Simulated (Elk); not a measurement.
Planning a run of Elk 11.2.3 (patched build) on CaS (Oldhamite). The input:

```
tasks
  180

xctype
  20

rgkmax
  7.0

gmaxvr
  14.0

lmaxo
  7

lorbcnd
  .true.

tshift
  .false.

ngridk
  4 4 4

vkloff
  0.05 0.15 0.25

nempty
  10

swidth
  0.00551

scissor
  0.03341

gmaxrf
  2.5

wplot
  262 100 0
  0.0 0.4819

optcomp
  1 1
  2 2
  3 3

sppath
  './'

avec
  -0.0000000000 5.3724913723 5.3724913723
  5.3724913723 -0.0000000000 5.3724913723
  5.3724913723 5.3724913723 -0.0000000000

atoms
  2
  'Ca.in'
  1
  0.0000000000 0.0000000000 0.0000000000
  'S.in'
  1
  0.5000000000 0.5000000000 0.5000000000
```

The database entry behind the starting cell differs from later determinations by our own check (0.1 to 0.3 % short, probably kX units), so it need not match the best structure at ambient conditions.

```sh
OMP_NUM_THREADS=4 elk > log
```

Q: How long will it take on 4 threads of Arm Neoverse V2, shared host, and how much memory?

It took 27 s; on shared hardware allow 14 s to 54 s. Peak host memory was 0.07 GiB.

[Paths, hosts, dates, memory and timing lines, banners, echoed tables and standing remarks are left out of the program output.]

[Logs are printed without paths, hosts, clocks, repeated set-up lines and the standing remarks that a program may print on its own settings, such as how far it seeks lower states.]

[Runs of the session that timed out or met a known fault of the program may be left out.]

[Hosts, paths, dates, database ids (printed as entryN), source tags and the programs' standing remarks are cut or masked in the printed files.]
